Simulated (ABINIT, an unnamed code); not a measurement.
# KSc2F7 (Cmmm): G0W0 on several meshes in ABINIT

Aim: the GW shift of KSc2F7 (Cmmm) against the k mesh.

Main program and level: ABINIT 10.8.3; PBEsol and many-body steps on it, plane waves.

Report form: the programs' logs are mostly left out.

## 1. Starting point

It takes space group Cmmm (No. 65, orthorhombic). Conventional cell: a = 6.544 Å, b = 10.590 Å, c = 4.048 Å, α = 90.00°, β = 90.00°, γ = 90.00°. Nearest to K lie 10 F at 2.82 to 3.14 Å. Sc has 7 F at 2.03 to 2.12 Å nearest. Nearest to F lie 2 Sc at 2.03 Å and 1 K at 3.14 Å. Nearest to F lie 2 Sc at 2.10 to 2.12 Å and 2 K at 2.82 Å. Nearest to F lie 2 Sc at 2.05 Å. Farther neighbours and most contacts between anions are not listed.

The cell and positions are those that the Materials Project relaxed with its own functionals (PBE, PBE+U or r2SCAN), kept fixed.

## 2. Empty states on the mesh, 2×2×4 mesh, 392 bands

This step: ABINIT 10.8.3; DFT, PBEsol, plane waves, norm-conserving pseudopotentials.

The sums over transitions need many empty states on a uniform mesh; this step solves for them.

The input, run.abi:

```
acell 3*1.0 Angstrom
rprim 
  3.272067975100 -5.294810533200 0.000000000000
  3.272067975100 5.294810533200 0.000000000000
  0.000000000000 0.000000000000 4.048344840000
ntypat 3
znucl 19 21 9
natom 10
typat 1 2 2 3 3 3 3 3 3 3
xred 
  0.000000000000 0.000000000000 0.000000000000
  0.306578570000 0.693421430000 0.500000000000
  0.693421430000 0.306578570000 0.500000000000
  0.296803150000 0.703196850000 0.000000000000
  0.703196850000 0.296803150000 0.000000000000
  0.333230630000 0.045284620000 0.500000000000
  0.666769370000 0.954715380000 0.500000000000
  0.045284620000 0.333230630000 0.500000000000
  0.954715380000 0.666769370000 0.500000000000
  0.500000000000 0.500000000000 0.500000000000
pp_dirpath "pseudos"
pseudos "K.upf, Sc.upf, F.upf"
ecut 36
ngkpt 2 2 4
nshiftk 1
shiftk 0 0 0
kptopt 1
chksymbreak 0
iscf -2
irdden 1
istwfk *1
nband 392
nbdbuf 34
tolwfr 1e-09
nstep 60
prtvol 0
indata_prefix "in"
outdata_prefix "out"
tmpdata_prefix "tmp"
```

Started as:

```sh
$ OMP_NUM_THREADS=1 mpirun -n 4 abinit run.abi > log
```

Wall time 14 min (4 MPI ranks of Arm Neoverse V1, shared host); peak memory 0.95 GiB; 56 min of CPU time.

This step gave:

- gap: 5.867 eV
- k of the valence top: 0, 0, 0
- k of the conduction bottom: 0.5, 0.5, 0
- least direct gap: 5.892 eV
- k points computed: 9
- lowest point of the top converged band, above the valence top: 95.3966 eV

On this mesh the gap is 5.867 eV.

The density comes from a self-consistent run that is not shown.

## 3. Screening, 2×2×4 mesh, 169 bands, screening to 141.5 eV

The RPA dielectric matrix is built and inverted for each q.

This step: RPA screening on PBEsol, plane waves, norm-conserving pseudopotentials.

Changes to run.abi since step 2:

```diff
@@ -28,10 +28,11 @@
 chksymbreak 0
-iscf -2
-irdden 1
 istwfk *1
-nband 392
-nbdbuf 34
-tolwfr 1e-09
-nstep 60
-prtvol 0
+occopt 1
+irdwfk 1
+optdriver 3
+nband 169
+ecuteps 5.2
+inclvkb 2
+awtr 1
+symchi 1
 indata_prefix "in"
```

Elapsed: 5.1 min, on 4 MPI ranks; peak memory 3 GiB.

This step gave:

```yaml
eps_infinity_with_local_fields_on_this_mesh_along_the_program_s_q_direction: 2.317
the_same_without_local_fields: 2.484
plasma_frequency: 28.04 eV
plane_waves_in_the_screening_matrix: 531
```

Local fields lower ε∞ by 7 %. On a Γ-centred mesh this coarse the value itself is usually too large, while a short band sum pulls it down.

## 4. 2×2×4

The self-energy is evaluated for the states that the input lists, and the levels follow from it, in one-shot runs by the linearised quasiparticle equation.

This step: G0W0 on PBEsol, plane waves, norm-conserving pseudopotentials.

Changes to run.abi since step 3:

```diff
@@ -31,8 +31,17 @@
 irdwfk 1
-optdriver 3
+optdriver 4
 nband 169
+gwcalctyp 0
+ecutsigx 36
+symsigma 1
+nkptgw 2
+kptgw 
+  0.0000000000 0.0000000000 0.0000000000
+  0.5000000000 0.5000000000 0.0000000000
+bdgw 
+  39 42
+  39 42
 ecuteps 5.2
-inclvkb 2
-awtr 1
-symchi 1
+irdscr 1
+ppmodel 1
 indata_prefix "in"
```

Wall time 47 s (4 MPI ranks); peak memory 2.3 GiB; 3.1 min of CPU time.

This step gave:

| Item | Value |
| --- | --- |
| G0W0 gap on the points computed | 10.73 eV |
| starting gap on the mesh | 5.867 eV |
| k of the valence top | 0, 0, 0 |
| k of the conduction bottom | 0.5, 0.5, 0 |
| Z at the valence top | 0.804 |
| Z at the conduction bottom | 0.837 |
| least direct G0W0 gap on the computed points | 10.79 eV |

The gap on the mesh goes from 5.87 eV to 10.73 eV, a correction of +4.86 eV.

## 5. Empty states on the mesh, 2×2×2 mesh, 185 bands

This step: DFT, PBEsol, plane waves, norm-conserving pseudopotentials.

Changes to run.abi since step 4:

```diff
@@ -23,3 +23,3 @@
 ecut 36
-ngkpt 2 2 4
+ngkpt 2 2 2
 nshiftk 1
@@ -28,20 +28,10 @@
 chksymbreak 0
+iscf -2
+irdden 1
 istwfk *1
-occopt 1
-irdwfk 1
-optdriver 4
-nband 169
-gwcalctyp 0
-ecutsigx 36
-symsigma 1
-nkptgw 2
-kptgw 
-  0.0000000000 0.0000000000 0.0000000000
-  0.5000000000 0.5000000000 0.0000000000
-bdgw 
-  39 42
-  39 42
-ecuteps 5.2
-irdscr 1
-ppmodel 1
+nband 185
+nbdbuf 16
+tolwfr 1e-09
+nstep 60
+prtvol 0
 indata_prefix "in"
```

It took 2.7 min on 4 MPI ranks; peak memory 0.54 GiB.

This step gave:

```yaml
gap: 5.867 eV
k_of_the_valence_top: 0, 0, 0
k_of_the_conduction_bottom: 0.5, 0.5, 0
least_direct_gap: 5.892 eV
k_points_computed: 6
lowest_point_of_the_top_converged_band_above_the_valence_top: 51.6584 eV
```

On this mesh the gap is 5.867 eV.

## 6. Screening, 2×2×2 mesh, 169 bands, screening to 141.5 eV

This step: RPA screening on PBEsol, plane waves, norm-conserving pseudopotentials.

Changes to run.abi since step 5:

```diff
@@ -28,10 +28,11 @@
 chksymbreak 0
-iscf -2
-irdden 1
 istwfk *1
-nband 185
-nbdbuf 16
-tolwfr 1e-09
-nstep 60
-prtvol 0
+occopt 1
+irdwfk 1
+optdriver 3
+nband 169
+ecuteps 5.2
+inclvkb 2
+awtr 1
+symchi 1
 indata_prefix "in"
```

Elapsed: 2.7 min, on 4 MPI ranks; peak memory 2.2 GiB.

Numbers from this step:

| Quantity | Value |
| --- | --- |
| ε∞ with local fields, on this mesh, along the program's q direction | 2.409 |
| the same without local fields | 2.580 |
| plasma frequency | 28.04 eV |
| plane waves in the screening matrix | 531 |

## 7. 2×2×2

This step: G0W0 on PBEsol, plane waves, norm-conserving pseudopotentials.

Changes to run.abi since step 6:

```diff
@@ -31,8 +31,17 @@
 irdwfk 1
-optdriver 3
+optdriver 4
 nband 169
+gwcalctyp 0
+ecutsigx 36
+symsigma 1
+nkptgw 2
+kptgw 
+  0.0000000000 0.0000000000 0.0000000000
+  0.5000000000 0.5000000000 0.0000000000
+bdgw 
+  39 42
+  39 42
 ecuteps 5.2
-inclvkb 2
-awtr 1
-symchi 1
+irdscr 1
+ppmodel 1
 indata_prefix "in"
```

It took 33 s on 4 MPI ranks; peak memory 1.7 GiB; 2.2 min of CPU time.

Numbers from this step:

```
G0W0 gap on the points computed              : 10.65 eV
starting gap on the mesh                     : 5.867 eV
k of the valence top                         : 0, 0, 0
k of the conduction bottom                   : 0.5, 0.5, 0
Z at the valence top                         : 0.805
Z at the conduction bottom                   : 0.838
least direct G0W0 gap on the computed points : 10.71 eV
```

Against G0W0 in ABINIT (2×2×4 mesh, 169 bands, screening to 141.5 eV, Godby-Needs plasmon pole), the gap moves by −0.082 eV.

## 8. Empty states on the mesh, 4×4×4 mesh, 185 bands

This step: DFT, PBEsol, plane waves, norm-conserving pseudopotentials.

Changes to run.abi since step 7:

```diff
@@ -23,3 +23,3 @@
 ecut 36
-ngkpt 2 2 2
+ngkpt 4 4 4
 nshiftk 1
@@ -28,20 +28,10 @@
 chksymbreak 0
+iscf -2
+irdden 1
 istwfk *1
-occopt 1
-irdwfk 1
-optdriver 4
-nband 169
-gwcalctyp 0
-ecutsigx 36
-symsigma 1
-nkptgw 2
-kptgw 
-  0.0000000000 0.0000000000 0.0000000000
-  0.5000000000 0.5000000000 0.0000000000
-bdgw 
-  39 42
-  39 42
-ecuteps 5.2
-irdscr 1
-ppmodel 1
+nband 185
+nbdbuf 16
+tolwfr 1e-09
+nstep 60
+prtvol 0
 indata_prefix "in"
```

Elapsed: 7.7 min, on 4 MPI ranks; peak memory 0.98 GiB.

This step gave:

```
gap                                                           : 5.867 eV
k of the valence top                                          : 0, 0, 0
k of the conduction bottom                                    : 0.5, 0.5, 0
least direct gap                                              : 5.892 eV
k points computed                                             : 21
lowest point of the top converged band, above the valence top : 51.6127 eV
```

On this mesh the gap is 5.867 eV.

## 9. Screening, 4×4×4 mesh, 169 bands, screening to 141.5 eV

This step: RPA screening on PBEsol, plane waves, norm-conserving pseudopotentials.

Changes to run.abi since step 8:

```diff
@@ -28,10 +28,11 @@
 chksymbreak 0
-iscf -2
-irdden 1
 istwfk *1
-nband 185
-nbdbuf 16
-tolwfr 1e-09
-nstep 60
-prtvol 0
+occopt 1
+irdwfk 1
+optdriver 3
+nband 169
+ecuteps 5.2
+inclvkb 2
+awtr 1
+symchi 1
 indata_prefix "in"
```

It took 32 min on 4 MPI ranks; peak memory 6.1 GiB; 2.1 h of CPU time.

Numbers from this step:

| Item | Value |
| --- | --- |
| ε∞ with local fields, on this mesh, along the program's q direction | 2.314 |
| the same without local fields | 2.482 |
| plasma frequency | 28.04 eV |
| plane waves in the screening matrix | 531 |

## 10. 4×4×4

This step: G0W0 on PBEsol, plane waves, norm-conserving pseudopotentials.

Changes to run.abi since step 9:

```diff
@@ -31,8 +31,17 @@
 irdwfk 1
-optdriver 3
+optdriver 4
 nband 169
+gwcalctyp 0
+ecutsigx 36
+symsigma 1
+nkptgw 2
+kptgw 
+  0.0000000000 0.0000000000 0.0000000000
+  0.5000000000 0.5000000000 0.0000000000
+bdgw 
+  39 42
+  39 42
 ecuteps 5.2
-inclvkb 2
-awtr 1
-symchi 1
+irdscr 1
+ppmodel 1
 indata_prefix "in"
```

Elapsed: 1.8 min, on 4 MPI ranks; peak memory 4.9 GiB.

This step gave:

- G0W0 gap on the points computed: 10.76 eV
- starting gap on the mesh: 5.867 eV
- k of the valence top: 0, 0, 0
- k of the conduction bottom: 0.5, 0.5, 0
- least direct G0W0 gap on the computed points: 10.82 eV

Against G0W0 in ABINIT (2×2×4 mesh, 169 bands, screening to 141.5 eV, Godby-Needs plasmon pole), the gap moves by +0.034 eV.

## 11. Side by side

Times are wall times on 4 MPI ranks of Arm Neoverse V1, shared host, good to a factor of about two. A run's time includes the screening step that it read.

```tsv
run	mesh	bands	screening cutoff (eV)	DFT gap (eV)	gap on the mesh (eV)	direct (eV)	ε∞ used	time
2×2×4	2×2×4	169	141.5	5.867	10.727	10.791	2.32	5.9 min
2×2×2	2×2×2	169	141.5	5.867	10.645	10.707	2.41	3.2 min
4×4×4	4×4×4	169	141.5	5.867	10.761	10.819	2.31	33 min
```

## 12. Outcome

```yaml
2x2x4: 10.727 eV
2x2x2: 10.645 eV
4x4x4: 10.761 eV
known_limits: not at the basis limit; coarse k mesh
```

What this shows: 2×2×2: −0.082 eV against 2×2×4. 4×4×4: +0.034 eV against 2×2×4. Bands and cutoff are finite, so the gap is not at the basis limit. The miss can reach some tenths of an eV and take either sign; the mesh is an error of its own. In the G0W0 runs levels were corrected at 2 k points alone, so a gap called «on the mesh» is the least over those, and an edge elsewhere would be missed. The 2×2×4 mesh is coarse for this cell, which bears on the long-range parts of exchange and screening.

[Paths, hosts, dates, memory and timing lines, banners, echoed tables and standing remarks are left out of the program output.]

[Logs are printed without paths, hosts, clocks, repeated set-up lines and the standing remarks that a program may print on its own settings, such as how far it seeks lower states.]

[Runs of the session that timed out or met a known fault of the program may be left out.]

[Hosts, paths, dates, database ids (printed as entryN), source tags and the programs' standing remarks are cut or masked in the printed files.]

[G0W0 gaps are taken among the corrected bands and points alone; a level outside them can change the order at an edge.]

[Where the unnamed code stands beside ABINIT at settings called matched, ABINIT's density can come from a denser mesh and the files from another edition; pairs whose starting gaps differed by over 0.03 eV were left out, so agreement reads better than it is.]
